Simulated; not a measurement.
Computed results, one entry a study.

**Quasi-harmonic thermodynamics of InP (F-43m)**

Symmetry: F-43m, No. 216, cubic system. The conventional cell has a = 5.827 Å, b = 5.827 Å, c = 5.827 Å, α = 90.00°, β = 90.00°, γ = 90.00°. In has 4 P at 2.52 Å nearest. Nearest to P lie 4 In at 2.52 Å. Farther neighbours are not listed.

```xyz
2
Lattice="0.0000 2.9133 2.9133 2.9133 0.0000 2.9133 2.9133 2.9133 0.0000" Properties=species:S:1:pos:R:3 pbc="T T T"
In    0.0000    0.0000    0.0000
P     1.4567    1.4567    1.4567
```

- method: DFT LDA, scalar-relativistic, plane waves, PAW
- program: unnamed code
- settings of one run: cutoff 550 eV, 12×12×12 k-mesh, fixed occupations, search for lower states off, highest temperature 800 K, menu sort converge, 4×4×4 q-mesh, PAW set soft 2
- cost: 7 runs, 69 min in all on 8 threads of Arm Neoverse V1, shared host (the runs of this entry)
- notes: The database entry behind the starting cell differs from later determinations by our own check (0.1 to 0.3 % short, probably kX units). The program’s warnings: phonon interpolation lacks quadrupole term and thermal expansion settings.
- settings of these figures: LDA, 550 eV, k 12×12×12, q 4×4×4
- volume expansion coefficient at 298 K: 13.40 1e-6/K
- C_P at 298 K: 22.57 J/mol-atom/K
- entropy at 298 K: 31.91 J/mol-atom/K
- isothermal bulk modulus at 298 K: 68.12 GPa
- Grüneisen parameter at 298 K: 0.6073
- volume at 298 K: 24.87 Å³/atom
- principal linear expansion coefficients at 298 K: 4.467, 4.467, 4.467 1e-6/K

Near room temperature InP expands by 13.4 × 10⁻⁶/K in volume by LDA, with C_P = 22.6 J/(mol K) per mole of atoms and B_T = 68.1 GPa. At low temperature the volume shrinks on warming, because modes with negative Grüneisen parameters outweigh the rest; the coefficient turns positive near 80 K.

[Logs are printed without paths, hosts, clocks, repeated set-up lines and the standing remarks that a program may print on its own settings, such as how far it seeks lower states.]

[Hosts, paths, dates, database ids (printed as entryN), source tags and the programs' standing remarks are cut or masked in the printed files.]

[A step with changed settings may run another functional than the one named; its input shows which.]
